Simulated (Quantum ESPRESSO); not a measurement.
# NiTe2 (Melonite): does it carry moments?

Several magnetic starts are tried on NiTe2 (Melonite).

Method: PBE with U = 4.5 eV on Ni d, ortho-atomic projectors; plane waves, U on orthogonalised atomic orbitals unless named otherwise, collinear spin, no spin–orbit coupling, in Quantum ESPRESSO 7.5.

This is a report of a sequence of runs, with most program output left out.

The database entry behind the starting cell differs from later determinations by our own check (c about 0.7 % long), so it need not match the best structure at ambient conditions.

### Step 1. Set-up

The structure is trigonal, space group P-3m1 (No. 164). Conventional cell: a = 3.861 Å, b = 3.861 Å, c = 5.297 Å, α = 90.00°, β = 90.00°, γ = 120.00°. Ni has 6 Te at 2.59 Å nearest. Te has 3 Ni at 2.59 Å nearest. Farther neighbours and most contacts between anions are not listed.

### Step 2. A first run with parallel moments

One run in the crystal's own cell, under PBE with U = 4.5 eV on Ni d, ortho-atomic projectors, Quantum ESPRESSO with GBRV potentials, shows which elements keep a moment. Transition or f elements with 0.3 μB or more enter the spin model; moments induced on other atoms do not.

File pw.in:

```
&control
  calculation = 'scf'
  prefix = 'pw'
  outdir = './tmp/'
  pseudo_dir = './pseudo/'
  verbosity = 'low'
/
&system
  ibrav = 0
  nat = 3
  ntyp = 2
  ecutwfc = 45
  ecutrho = 360
  nbnd = 25
  occupations = 'smearing'
  smearing = 'fd'
  degauss = 0.00367493
  nspin = 2
  starting_magnetization(1) = 0.1111
/
&electrons
  conv_thr = 7.5e-09
  electron_maxstep = 120
  mixing_beta = 0.3
  mixing_mode = 'plain'
/
ATOMIC_SPECIES
  Ni 58.6934 Ni.upf
  Te 127.6000 Te.upf
CELL_PARAMETERS angstrom
  3.86100000 0.00000000 0.00000000
  -1.93050000 3.34372408 0.00000000
  0.00000000 0.00000000 5.29700000
ATOMIC_POSITIONS crystal
  Ni 0.00000000 0.00000000 0.00000000
  Te 0.33333333 0.66666667 0.25000000
  Te 0.66666667 0.33333333 0.75000000
K_POINTS automatic
  6 6 4 0 0 0
HUBBARD {ortho-atomic}
U Ni-3d 4.5
```

Command:

```
$ OMP_NUM_THREADS=1 mpirun -n 8 pw.x -nk 8 -in pw.in > pw.out
```

Run time: 11 s. Hardware: 8 MPI ranks of Arm Neoverse V2, shared host; peak memory 0.87 GiB.

Spin moment in the sphere by atom:

```csv
atom,spin moment in the sphere (μB)
Ni1,0.288
Te2,-0.016
Te3,-0.016
```

The run ends ferromagnetic; no element reaches 0.3 μB.

### Step 3. Parallel start

The parallel start is run again with a narrower occupation width, which is kinder to small moments.

Changes to pw.in since step 2:

```diff
@@ -16,3 +16,3 @@
   smearing = 'fd'
-  degauss = 0.00367493
+  degauss = 0.00293995
   nspin = 2
```

Wall time 15 s (8 MPI ranks); peak memory 0.87 GiB; 1.9 min of CPU time.

Spin moment in the sphere by atom:

```csv
atom,spin moment in the sphere (μB)
Ni1,0.314
Te2,-0.017
Te3,-0.017
```

The run ends ferromagnetic.

### Step 4. Compensated q=(0,1/2,1/2) +− start

Some crystals lose a parallel moment but keep an opposed one, so this pattern is tried.

File pw.in:

```
&control
  calculation = 'scf'
  prefix = 'pw'
  outdir = './tmp/'
  pseudo_dir = './pseudo/'
  verbosity = 'low'
/
&system
  ibrav = 0
  nat = 6
  ntyp = 3
  ecutwfc = 45
  ecutrho = 360
  nbnd = 42
  occupations = 'smearing'
  smearing = 'fd'
  degauss = 0.00293995
  nspin = 2
  starting_magnetization(1) = 0.1111
  starting_magnetization(2) = -0.1111
/
&electrons
  conv_thr = 1.5e-08
  electron_maxstep = 120
  mixing_beta = 0.3
  mixing_mode = 'plain'
/
ATOMIC_SPECIES
  Ni1 58.6934 Ni.upf
  Ni2 58.6934 Ni.upf
  Te 127.6000 Te.upf
CELL_PARAMETERS angstrom
  3.86100000 0.00000000 0.00000000
  -3.86100000 6.68744817 0.00000000
  -1.93050000 3.34372408 5.29700000
ATOMIC_POSITIONS crystal
  Ni1 0.00000000 0.00000000 0.00000000
  Ni2 0.00000000 0.50000000 0.00000000
  Te 0.33333333 0.20833333 0.25000000
  Te 0.33333333 0.70833333 0.25000000
  Te 0.66666667 0.79166667 0.75000000
  Te 0.66666667 0.29166667 0.75000000
K_POINTS automatic
  6 6 6 0 0 0
HUBBARD {ortho-atomic}
U Ni1-3d 4.5
U Ni2-3d 4.5
```

The job ended after 2.7 min (8 MPI ranks; peak memory 1.8 GiB).

No atom keeps a moment above 0.05 μB.

The run ends non-magnetic.

### Step 5. Compensated q=(0,0,1/2) +− start

This run holds the same structure in another cell (b 7.722 → 3.861 Å, c 6.555 → 10.594 Å, α 53.9 → 90.0°, β 107.1 → 90.0°).

Changes to pw.in since step 4:

```diff
@@ -33,13 +33,13 @@
   3.86100000 0.00000000 0.00000000
-  -3.86100000 6.68744817 0.00000000
-  -1.93050000 3.34372408 5.29700000
+  -1.93050000 3.34372408 0.00000000
+  0.00000000 0.00000000 10.59400000
 ATOMIC_POSITIONS crystal
   Ni1 0.00000000 0.00000000 0.00000000
-  Ni2 0.00000000 0.50000000 0.00000000
-  Te 0.33333333 0.20833333 0.25000000
-  Te 0.33333333 0.70833333 0.25000000
-  Te 0.66666667 0.79166667 0.75000000
-  Te 0.66666667 0.29166667 0.75000000
+  Ni2 0.00000000 0.00000000 0.50000000
+  Te 0.33333333 0.66666667 0.12500000
+  Te 0.33333333 0.66666667 0.62500000
+  Te 0.66666667 0.33333333 0.37500000
+  Te 0.66666667 0.33333333 0.87500000
 K_POINTS automatic
-  6 6 6 0 0 0
+  6 6 2 0 0 0
 HUBBARD {ortho-atomic}
```

It took 45 s on 8 MPI ranks; peak memory 1.4 GiB; 6 min of CPU time.

No atom keeps a moment above 0.05 μB.

The run ends non-magnetic.

### Step 6. Outcome

```
start “parallel +”                   : ferromagnetic, largest moment 0.314 μB, 0.0 meV an atom
start “compensated q=(0,1/2,1/2) +−” : non-magnetic, largest moment 0.001 μB, 2.4 meV an atom
start “compensated q=(0,0,1/2) +−”   : non-magnetic, largest moment 0.001 μB, 1.0 meV an atom
```

NiTe2 (Melonite) kept no moment of 0.3 μB in the first parallel run. Of the further starts the lowest ends ferromagnetic, with moments up to 0.31 μB. Moments of this size hang on the mesh and the occupation width. Energies are taken at zero occupation width, and those of different cells carry their own mesh errors.

[Logs and program files are shortened in this print: banners, set-up blocks, solver, clock and traceback lines can be left out without a mark of their own.]

[Logs are printed without paths, hosts, clocks, repeated set-up lines and the standing remarks that a program may print on its own settings, such as how far it seeks lower states.]

[Hosts, paths, dates, database ids (printed as entryN), source tags and the programs' standing remarks are cut or masked in the printed files.]

[Where a cell is said to come from a database of computed structures, the database is the Materials Project.]
